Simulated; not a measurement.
Computed results, one entry a study.

**Liquid pyrrole at 300 K (150 atoms): a short ab initio trajectory**

The cell holds 150 atoms: 60 C, 15 N and 75 H. Its edges and angles: a = 11.988 Å, b = 11.988 Å, c = 11.988 Å, α = 90.0°, β = 90.0°, γ = 90.0°. 15 pyrrole placed at random, at 0.97 g/cm^3; overlaps pushed apart, then 10 ps at 450 K with MMFF94 bonds, angles, torsions, charges and radii (Halgren, J. Comput. Chem. 17, 490 (1996)) in harmonic and 12-6 forms. Snapshot after 20 ps at 300 K and fixed volume.

| Item | Value |
| --- | --- |
| method | Kohn-Sham DFT, LDA, PAW (set soft_2), plane waves |
| program | unnamed code |
| settings of one run | cutoff 420 eV, 1×1×1 k-mesh, Gaussian occupations, smearing width 0.025 eV |
| cost | 2 runs, 24 min in all on 4 threads of Arm Neoverse V2, shared host (the runs of this entry) |
| notes | One k-point samples the zone, so gaps and level spacings can miss the band edges. Between filled and empty levels lie 3.66 eV (at Γ alone); a semilocal functional tends to put such gaps too low. In a disordered cell it changes from sample to sample and from frame to frame. The pressure of a single frame lacks the kinetic term, about 0.35 GPa here. The functional has no dispersion term, which matters for the binding between molecules or layers, where LDA binds through overlap of densities alone. |
| mean temperature, second half | 291 K |
| temperature swing, second half | 17.29 K |
| slope of the conserved energy against time, by least squares | -0.0069 meV/atom/ps |
| free energy per atom | -142.3428 eV/atom |
| pressure | -0.6695 GPa |
| r.m.s. force component | 0.961 eV/Å |
| spacing of highest filled and lowest empty level | 3.661 eV |
| wall time of the 2 DFT runs | 24 min |

Over the second half of 114 fs the temperature averages 291 K with swings of 17 K r.m.s. The conserved energy stays within 0.075 meV/atom, peak to peak. The run spans 0.11 ps, too short for its means to be equilibrium values.

[Hosts, paths, dates, database ids (printed as entryN), source tags and the programs' standing remarks are cut or masked in the printed files.]

[The MMFF94 radii named for the starting cell were scaled by 0.96; in molecules described by MMFF94, hydrogen bound to N, O or S took a small fixed 12-6 site in their place.]
